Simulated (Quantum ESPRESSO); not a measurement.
# Li2O (Fm-3m): zone-centre phonons, part 4 of 5

Aim: the zone-centre modes of Li2O (Fm-3m).

Quantum ESPRESSO 7.5; DFT PBE, scalar-relativistic, plane waves, GBRV ultrasoft pseudopotentials.

So far. Step 6 (Modes with the sum rule): The rule moves no optical mode by more than 0.2 cm⁻¹. Step 9 (The LO-TO splitting (1 0 0)): The field moves one mode, from 424 to 694 cm⁻¹; the others stay.

## Step 11: Linear response at Γ, volume × 0.94

It starts from a fresh copy of the ground state of step 10.

Input file ph.in:

```
phonons
 &inputph
    prefix='x',
    outdir='./tmp',
    fildyn='s.dyn',
    tr2_ph=1.0d-18,
    epsil=.true.,
 /
0.000000000000 0.000000000000 0.000000000000
```

Run with:

```sh
$ OMP_NUM_THREADS=1 mpirun -n 4 ph.x -nk 4 -in ph.in > ph.out
```

Output:

```text
[banners, grids, parts of the stress and lines that vanish by symmetry left out]
[banner, memory and clock lines left out]
Program PHONON v.7.5

     ./tmp/x.save/

     IMPORTANT: XC functional enforced from input :
     Exchange-correlation= PBE
                           (   1   4   3   4   0   0   0)
     Any further DFT definition will be discarded
     Please, verify this is what you really want

     G-vector sticks info

     Check: negative core charge=   -0.000001
     Reading collected, re-writing distributed wavefunctions in ./tmp/

     Number and degeneracy of irreps per q-point
       N         xq(1)         xq(2)         xq(3)   N irreps
       1   0.000000000   0.000000000   0.000000000       3
        3   3   3

     Calculation of q =    0.0000000   0.0000000   0.0000000

     phonons

     bravais-lattice index     =            0
     lattice parameter (alat)  =       6.0554  a.u.
     unit-cell volume          =     157.0086 (a.u.)^3
     number of atoms/cell      =            3
     number of atomic types    =            2
     kinetic-energy cut-off    =      55.0000  Ry
     charge density cut-off    =     440.0000  Ry
     convergence threshold     =      1.0E-18
     beta                      =       0.7000
     number of iterations used =            4
     Exchange-correlation= PBE
                           (   1   4   3   4   0   0   0)

     celldm(1)=    6.05545  celldm(2)=    0.00000  celldm(3)=    0.00000
     celldm(4)=    0.00000  celldm(5)=    0.00000  celldm(6)=    0.00000

     crystal axes: (cart. coord. in units of alat)
               a(1) = ( -0.7071  0.0000  0.7071 )
               a(2) = (  0.0000  0.7071  0.7071 )
               a(3) = ( -0.7071  0.7071  0.0000 )

     reciprocal axes: (cart. coord. in units 2 pi/alat)
               b(1) = ( -0.7071 -0.7071  0.7071 )
               b(2) = (  0.7071  0.7071  0.7071 )
               b(3) = ( -0.7071  0.7071 -0.7071 )

     Atoms inside the unit cell:

     Cartesian axes

     site n.  atom      mass           positions (alat units)
        1  Li      6.9400   tau(    1) = (   -1.06066    1.06066    1.06066  )
        2  Li      6.9400   tau(    2) = (   -0.35355    0.35355    0.35355  )
        3  O      15.9990   tau(    3) = (    0.00000    0.00000    0.00000  )

     Computing dynamical matrix for
                    q = (   0.0000000   0.0000000   0.0000000 )

     49 Sym.Ops. (with q -> -q+G )

     G cutoff =  408.6818  (  24357 G-vectors)     FFT grid: ( 45, 45, 45)
     G cutoff =  204.3409  (   8657 G-vectors)  smooth grid: ( 30, 30, 30)
     number of k points=    29
                       cart. coord. in units 2pi/alat
        k(    1) = (   0.0000000   0.0000000   0.0000000), wk =   0.0039062
        k(    2) = (  -0.0883883   0.0883883  -0.0883883), wk =   0.0312500
        k(    3) = (  -0.1767767   0.1767767  -0.1767767), wk =   0.0312500
        [... further k-points left out ...]

     PseudoPot. # 1 for Li read from file:
     ./pseudo/Li.upf
     Pseudo is Ultrasoft, Zval =  3.0
     Using radial grid of  751 points,  5 beta functions with:
                l(1) =   0
                l(2) =   0
                l(3) =   0
                l(4) =   1
                l(5) =   1
     Q(r) pseudized with 10 coefficients,  rinner =    1.150   1.150   1.150

     PseudoPot. # 2 for O  read from file:
     ./pseudo/O.upf
     Pseudo is Ultrasoft + core correction, Zval =  6.0
     Using radial grid of  737 points,  5 beta functions with:
                l(1) =   0
                l(2) =   0
                l(3) =   1
                l(4) =   1
                l(5) =   2
     Q(r) pseudized with  8 coefficients,  rinner =    0.900   0.900   0.900
                                                       0.900   0.900

     Mode symmetry, O_h (m-3m)  point group:

     Electric field:
     Dielectric constant
     Born effective charges as d Force / d E

     Atomic displacements:
     There are    3 irreducible representations

     Representation     1      3 modes -  To be done

     Representation     2      3 modes -  To be done

     Representation     3      3 modes -  To be done

     Alpha used in Ewald sum =   2.8000

     Electric Fields Calculation

      iter #   1   av.it.:   7.1
      thresh= 1.000E-02 alpha_mix =  0.700 |ddv_scf|^2 =  2.063E-08

      iter #   2   av.it.:  12.3
      thresh= 1.436E-05 alpha_mix =  0.700 |ddv_scf|^2 =  1.285E-09

      iter #   3   av.it.:  11.7
      thresh= 3.585E-06 alpha_mix =  0.700 |ddv_scf|^2 =  7.650E-11

      iter #   4   av.it.:  11.3
      thresh= 8.746E-07 alpha_mix =  0.700 |ddv_scf|^2 =  3.793E-13

      iter #   5   av.it.:  12.8
      thresh= 6.159E-08 alpha_mix =  0.700 |ddv_scf|^2 =  1.152E-15

      iter #   6   av.it.:  12.4
      thresh= 3.394E-09 alpha_mix =  0.700 |ddv_scf|^2 =  1.517E-17

      iter #   7   av.it.:  12.3
      thresh= 3.895E-10 alpha_mix =  0.700 |ddv_scf|^2 =  3.204E-19

     End of electric fields calculation

          Dielectric constant in cartesian axis

          (       2.894804787       0.000000000      -0.000000000 )
          (       0.000000000       2.894804787       0.000000000 )
          (      -0.000000000       0.000000000       2.894804787 )

          Effective charges (d Force / dE) in cartesian axis without acoustic sum rule applied (asr)

           atom    1  Li    Mean Z*:        0.89556
      Ex  (        0.89556       -0.00000       -0.00000 )
      Ey  (       -0.00000        0.89556        0.00000 )
      Ez  (        0.00000        0.00000        0.89556 )
           atom    2  Li    Mean Z*:        0.89556
      Ex  (        0.89556       -0.00000       -0.00000 )
      Ey  (       -0.00000        0.89556        0.00000 )
      Ez  (       -0.00000        0.00000        0.89556 )
           atom    3  O     Mean Z*:       -1.79100
      Ex  (       -1.79100       -0.00000        0.00000 )
      Ey  (        0.00000       -1.79100       -0.00000 )
      Ez  (        0.00000       -0.00000       -1.79100 )

          Effective charges Sum: Mean:        0.00012
              0.00012       -0.00000        0.00000
             -0.00000        0.00012       -0.00000
              0.00000       -0.00000        0.00012

          Effective charges (d Force / dE) in cartesian axis with asr applied:
           atom    1  Li    Mean Z*:        0.89552
      E*x (        0.89552       -0.00000       -0.00000 )
      E*y (       -0.00000        0.89552        0.00000 )
      E*z (       -0.00000        0.00000        0.89552 )
           atom    2  Li    Mean Z*:        0.89552
      E*x (        0.89552       -0.00000       -0.00000 )
      E*y (       -0.00000        0.89552        0.00000 )
      E*z (       -0.00000        0.00000        0.89552 )
           atom    3  O     Mean Z*:       -1.79103
      E*x (       -1.79103        0.00000        0.00000 )
      E*y (        0.00000       -1.79103       -0.00000 )
      E*z (        0.00000       -0.00000       -1.79103 )

     Representation #   1 modes #   1   2   3

     Self-consistent Calculation

      iter #   1   av.it.:   6.8
      thresh= 1.000E-02 alpha_mix =  0.700 |ddv_scf|^2 =  9.578E-08

      iter #   2   av.it.:  12.5
      thresh= 3.095E-05 alpha_mix =  0.700 |ddv_scf|^2 =  3.854E-09

      iter #   3   av.it.:  12.9
      thresh= 6.208E-06 alpha_mix =  0.700 |ddv_scf|^2 =  3.110E-11

      iter #   4   av.it.:  12.2
      thresh= 5.576E-07 alpha_mix =  0.700 |ddv_scf|^2 =  1.737E-13

      iter #   5   av.it.:  12.8
      thresh= 4.168E-08 alpha_mix =  0.700 |ddv_scf|^2 =  9.837E-16

      iter #   6   av.it.:  11.8
      thresh= 3.136E-09 alpha_mix =  0.700 |ddv_scf|^2 =  5.217E-17

      iter #   7   av.it.:  12.2
      thresh= 7.223E-10 alpha_mix =  0.700 |ddv_scf|^2 =  1.432E-19

     End of self-consistent calculation

     Convergence has been achieved

     Representation #   2 modes #   4   5   6

     Self-consistent Calculation

[...]
End of self-consistent calculation

     Convergence has been achieved

     Representation #   3 modes #   7   8   9

     Self-consistent Calculation

[...]
iter #   2   av.it.:  13.2
      thresh= 2.398E-05 alpha_mix =  0.700 |ddv_scf|^2 =  2.952E-09

      iter #   3   av.it.:  13.5
      thresh= 5.433E-06 alpha_mix =  0.700 |ddv_scf|^2 =  2.448E-11

      iter #   4   av.it.:  13.2
      thresh= 4.948E-07 alpha_mix =  0.700 |ddv_scf|^2 =  1.511E-12

      iter #   5   av.it.:  12.6
      thresh= 1.229E-07 alpha_mix =  0.700 |ddv_scf|^2 =  5.040E-15

      iter #   6   av.it.:  12.9
      thresh= 7.100E-09 alpha_mix =  0.700 |ddv_scf|^2 =  3.137E-17

      iter #   7   av.it.:  12.7
      thresh= 5.601E-10 alpha_mix =  0.700 |ddv_scf|^2 =  2.023E-18

      iter #   8   av.it.:  13.4
      thresh= 1.422E-10 alpha_mix =  0.700 |ddv_scf|^2 =  2.908E-20

     End of self-consistent calculation

     Convergence has been achieved

     Number of q in the star =    1
     List of q in the star:
          1   0.000000000   0.000000000   0.000000000

          Dielectric constant in cartesian axis

          (       2.894804787       0.000000000      -0.000000000 )
          (       0.000000000       2.894804787       0.000000000 )
          (      -0.000000000       0.000000000       2.894804787 )

          Effective charges (d Force / dE) in cartesian axis without acoustic sum rule applied (asr)

           atom    1  Li    Mean Z*:        0.89556
      Ex  (        0.89556       -0.00000       -0.00000 )
      Ey  (       -0.00000        0.89556        0.00000 )
      Ez  (        0.00000        0.00000        0.89556 )
           atom    2  Li    Mean Z*:        0.89556
      Ex  (        0.89556       -0.00000       -0.00000 )
      Ey  (       -0.00000        0.89556        0.00000 )
      Ez  (       -0.00000        0.00000        0.89556 )
           atom    3  O     Mean Z*:       -1.79100
      Ex  (       -1.79100       -0.00000        0.00000 )
      Ey  (        0.00000       -1.79100       -0.00000 )
      Ez  (        0.00000       -0.00000       -1.79100 )

          Effective charges Sum: Mean:        0.00012
              0.00012       -0.00000        0.00000
             -0.00000        0.00012       -0.00000
              0.00000       -0.00000        0.00012

          Effective charges (d Force / dE) in cartesian axis with asr applied:
           atom    1  Li    Mean Z*:        0.89552
      E*x (        0.89552       -0.00000       -0.00000 )
      E*y (       -0.00000        0.89552        0.00000 )
      E*z (       -0.00000        0.00000        0.89552 )
           atom    2  Li    Mean Z*:        0.89552
      E*x (        0.89552       -0.00000       -0.00000 )
      E*y (       -0.00000        0.89552        0.00000 )
      E*z (       -0.00000        0.00000        0.89552 )
           atom    3  O     Mean Z*:       -1.79103
      E*x (       -1.79103        0.00000        0.00000 )
      E*y (        0.00000       -1.79103       -0.00000 )
      E*z (        0.00000       -0.00000       -1.79103 )

     Diagonalizing the dynamical matrix

     q = (    0.000000000   0.000000000   0.000000000 )

 **************************************************************************
     freq (    1) =      -0.364652 [THz] =     -12.163491 [cm-1]
     freq (    2) =      -0.364652 [THz] =     -12.163491 [cm-1]
     freq (    3) =      -0.364652 [THz] =     -12.163491 [cm-1]
     freq (    4) =      14.270759 [THz] =     476.021270 [cm-1]
     freq (    5) =      14.270759 [THz] =     476.021270 [cm-1]
     freq (    6) =      14.270759 [THz] =     476.021270 [cm-1]
     freq (    7) =      16.702761 [THz] =     557.144140 [cm-1]
     freq (    8) =      16.702761 [THz] =     557.144140 [cm-1]
     freq (    9) =      16.702761 [THz] =     557.144140 [cm-1]
 **************************************************************************

     Mode symmetry, O_h (m-3m)  point group:

     freq (   1-   3) =        -12.2  [cm-1]   --> T_1u G_15  G_4- I
     freq (   4-   6) =        476.0  [cm-1]   --> T_1u G_15  G_4- I
     freq (   7-   9) =        557.1  [cm-1]   --> T_2g G_25' G_5+ R
```

The job ended after 21 s (4 MPI ranks of AMD EPYC 9B45 (Zen 5), shared host).

This step gave:

- miss of the charge sum rule: 1.20e-4 e
- largest acoustic frequency at the zone centre before the sum rule: -12.16 cm⁻¹
- highest optical zone-centre mode (no LO-TO term): 557.1 cm⁻¹
- lowest optical zone-centre mode: 476.0 cm⁻¹
- mean high-frequency dielectric constant: 2.895
- largest Born charge in size (third of the trace): 1.791 e

Born charge (rows field, columns displacement), before the sum rule (e), principal values of the symmetric part by kind of site:

| atom | atoms with these values | low | middle | high | mean |
| --- | --- | --- | --- | --- | --- |
| Li1 | 2 | 0.90 | 0.90 | 0.90 | 0.90 |
| O3 | 1 | -1.79 | -1.79 | -1.79 | -1.79 |

In full for Li1:

```
0.90 0.00 0.00
0.00 0.90 0.00
0.00 0.00 0.90
```

High-frequency dielectric tensor:

```
2.89 0.00 0.00
0.00 2.89 0.00
0.00 0.00 2.89
```

The highest optical mode without the LO-TO term lies at 557.1 cm⁻¹, and the lowest at 476.0 cm⁻¹.

## Step 12: Self-consistent run for the response, volume × 0.97

Input file scf.in:

```
 &control
    calculation='scf',
    prefix='x',
    outdir='./tmp',
    pseudo_dir='./pseudo',
    tprnfor=.true.,
    tstress=.true.,
 /
 &system
    ibrav=0,
    nat=3,
    ntyp=2,
    ecutwfc=55.0,
    ecutrho=440.0,
    occupations='fixed',
    nbnd=8,
 /
 &electrons
    conv_thr=1.0d-12,
    mixing_beta=0.7,
    electron_maxstep=100,
 /
ATOMIC_SPECIES
 Li      6.9400  Li.upf
 O      15.9990  O.upf
CELL_PARAMETERS angstrom
    -2.289708909    0.000000000    2.289708909
     0.000000000    2.289708909    2.289708909
    -2.289708909    2.289708909    0.000000000
ATOMIC_POSITIONS crystal
 Li     0.750000000   0.750000000   0.750000000
 Li     0.250000000   0.250000000   0.250000000
 O      0.000000000   0.000000000   0.000000000
K_POINTS automatic
 8 8 8 0 0 0
```

Run with:

```sh
$ OMP_NUM_THREADS=1 mpirun -n 4 pw.x -nk 4 -in scf.in > scf.out
```

Output:

```text
[banners, grids, parts of the stress and lines that vanish by symmetry left out]
[banner, memory and clock lines left out]
Program PWSCF v.7.5

[...]
kinetic-energy cutoff     =      55.0000  Ry
     charge density cutoff     =     440.0000  Ry
     scf convergence threshold =      1.0E-12
[...]
Exchange-correlation= SLA  PW   PBE  PBE
                           (   1   4   3   4   0   0   0)
[...]
48 Sym. Ops., with inversion, found
[...]
number of k points=    29
[...]
End of self-consistent calculation
[...]
highest occupied, lowest unoccupied level (ev):     2.9629    8.0159
!    total energy              =     -61.50556812 Ry
[...]
convergence has been achieved in  15 iterations
[...]
atom    1 type  1   force =    -0.00000000    0.00000000    0.00000000
     atom    2 type  1   force =     0.00000000   -0.00000000   -0.00000000
     atom    3 type  2   force =     0.00000000    0.00000000   -0.00000000
     Total force =     0.000000     Total SCF correction =     0.000000
[...]
total   stress  (Ry/bohr**3)                   (kbar)     P=       24.48
[...]
XML data file, charge density, pseudopotentials, collected wavefunctions
```

It took 2.5 s on 4 MPI ranks.

This step gave:

```
volume per atom   : 8.003 Å³
pressure          : 2.448 GPa
gap on the k-mesh : 5.053 eV
```

## Step 13: Zone-centre response, volume × 0.97

It starts from a fresh copy of the ground state of step 12.

ph.in is that of step 11.

Run with:

```sh
$ OMP_NUM_THREADS=1 mpirun -n 4 ph.x -nk 4 -in ph.in > ph.out
```

Output:

```text
[banners, grids, parts of the stress and lines that vanish by symmetry left out]
[banner, memory and clock lines left out]
Program PHONON v.7.5

[...]
Exchange-correlation= PBE
                           (   1   4   3   4   0   0   0)
[...]
kinetic-energy cut-off    =      55.0000  Ry
     charge density cut-off    =     440.0000  Ry
     convergence threshold     =      1.0E-18
[...]
Exchange-correlation= PBE
                           (   1   4   3   4   0   0   0)
[...]
q = (   0.0000000   0.0000000   0.0000000 )
     49 Sym.Ops. (with q -> -q+G )
     G cutoff =  417.3315  (  25125 G-vectors)     FFT grid: ( 45, 45, 45)
     G cutoff =  208.6658  (   8873 G-vectors)  smooth grid: ( 30, 30, 30)
     number of k points=    29
[...]
Mode symmetry, O_h (m-3m)  point group:
[...]
Dielectric constant
[...]
End of electric fields calculation
          Dielectric constant in cartesian axis
[...]
Effective charges Sum: Mean:        0.00029
[...]
Effective charges (d Force / dE) in cartesian axis with asr applied:
           atom    1  Li    Mean Z*:        0.90066
[...]
atom    2  Li    Mean Z*:        0.90066
[...]
atom    3  O     Mean Z*:       -1.80133
[...]
q = (    0.000000000   0.000000000   0.000000000 )
[...]
freq (    1) =      -0.376718 [THz] =     -12.565973 [cm-1]
     freq (    2) =      -0.376718 [THz] =     -12.565973 [cm-1]
     freq (    3) =      -0.376718 [THz] =     -12.565973 [cm-1]
     freq (    4) =      13.468909 [THz] =     449.274441 [cm-1]
     freq (    5) =      13.468909 [THz] =     449.274441 [cm-1]
     freq (    6) =      13.468909 [THz] =     449.274441 [cm-1]
     freq (    7) =      16.131007 [THz] =     538.072468 [cm-1]
     freq (    8) =      16.131007 [THz] =     538.072468 [cm-1]
     freq (    9) =      16.131007 [THz] =     538.072468 [cm-1]
[...]
Mode symmetry, O_h (m-3m)  point group:
     freq (   1-   3) =        -12.6  [cm-1]   --> T_1u G_15  G_4- I
     freq (   4-   6) =        449.3  [cm-1]   --> T_1u G_15  G_4- I
     freq (   7-   9) =        538.1  [cm-1]   --> T_2g G_25' G_5+ R
```

Wall time 22 s (4 MPI ranks); 85 s of CPU time.

Read from the output:

| Item | Value |
| --- | --- |
| miss of the charge sum rule | 2.90e-4 e |
| largest acoustic frequency at the zone centre before the sum rule | -12.57 cm⁻¹ |
| highest optical zone-centre mode (no LO-TO term) | 538.1 cm⁻¹ |
| lowest optical zone-centre mode | 449.3 cm⁻¹ |
| mean high-frequency dielectric constant | 2.903 |
| largest Born charge in size (third of the trace) | 1.801 e |

Born charge (rows field, columns displacement), before the sum rule (e), principal values of the symmetric part by kind of site:

```csv
atom,atoms with these values,low,middle,high,mean
Li1,2,0.90,0.90,0.90,0.90
O3,1,-1.80,-1.80,-1.80,-1.80
```

In full for O3:

```
-1.80  0.00  0.00
 0.00 -1.80  0.00
 0.00  0.00 -1.80
```

The highest optical mode without the LO-TO term lies at 538.1 cm⁻¹, -19.1 from the run before, and the lowest at 449.3 cm⁻¹.

## Step 14: Ground state, volume × 1.03

scf.in, as its differences from that of step 12:

```diff
@@ -26,5 +26,5 @@
 CELL_PARAMETERS angstrom
-    -2.289708909    0.000000000    2.289708909
-     0.000000000    2.289708909    2.289708909
-    -2.289708909    2.289708909    0.000000000
+    -2.335978120    0.000000000    2.335978120
+     0.000000000    2.335978120    2.335978120
+    -2.335978120    2.335978120    0.000000000
 ATOMIC_POSITIONS crystal
```

Run with:

```sh
$ OMP_NUM_THREADS=1 mpirun -n 4 pw.x -nk 4 -in scf.in > scf.out
```

Output:

```text
[banners, grids, parts of the stress and lines that vanish by symmetry left out]
[banner, memory and clock lines left out]
Program PWSCF v.7.5

[...]
kinetic-energy cutoff     =      55.0000  Ry
     charge density cutoff     =     440.0000  Ry
     scf convergence threshold =      1.0E-12
[...]
Exchange-correlation= SLA  PW   PBE  PBE
                           (   1   4   3   4   0   0   0)
[...]
48 Sym. Ops., with inversion, found
[...]
number of k points=    29
[...]
End of self-consistent calculation
[...]
highest occupied, lowest unoccupied level (ev):     2.5616    7.4954
!    total energy              =     -61.50561840 Ry
[...]
convergence has been achieved in  14 iterations
[...]
atom    1 type  1   force =    -0.00000000   -0.00000000    0.00000000
     atom    2 type  1   force =     0.00000000    0.00000000    0.00000000
     atom    3 type  2   force =     0.00000000    0.00000000    0.00000000
     Total force =     0.000000     Total SCF correction =     0.000000
[...]
total   stress  (Ry/bohr**3)                   (kbar)     P=      -23.28
[...]
XML data file, charge density, pseudopotentials, collected wavefunctions
```

Wall time 2.5 s (4 MPI ranks); 9.2 s of CPU time.

Numbers from this step:

```
volume per atom   : 8.498 Å³
pressure          : -2.328 GPa
gap on the k-mesh : 4.934 eV
```

(Part 4 of 5 ends here.)

[Host names and launcher messages were left out of these logs when they were recorded.]

[Logs are printed without paths, hosts, clocks, repeated set-up lines and the standing remarks that a program may print on its own settings, such as how far it seeks lower states.]

[Hosts, paths, dates, database ids (printed as entryN), source tags and the programs' standing remarks are cut or masked in the printed files.]
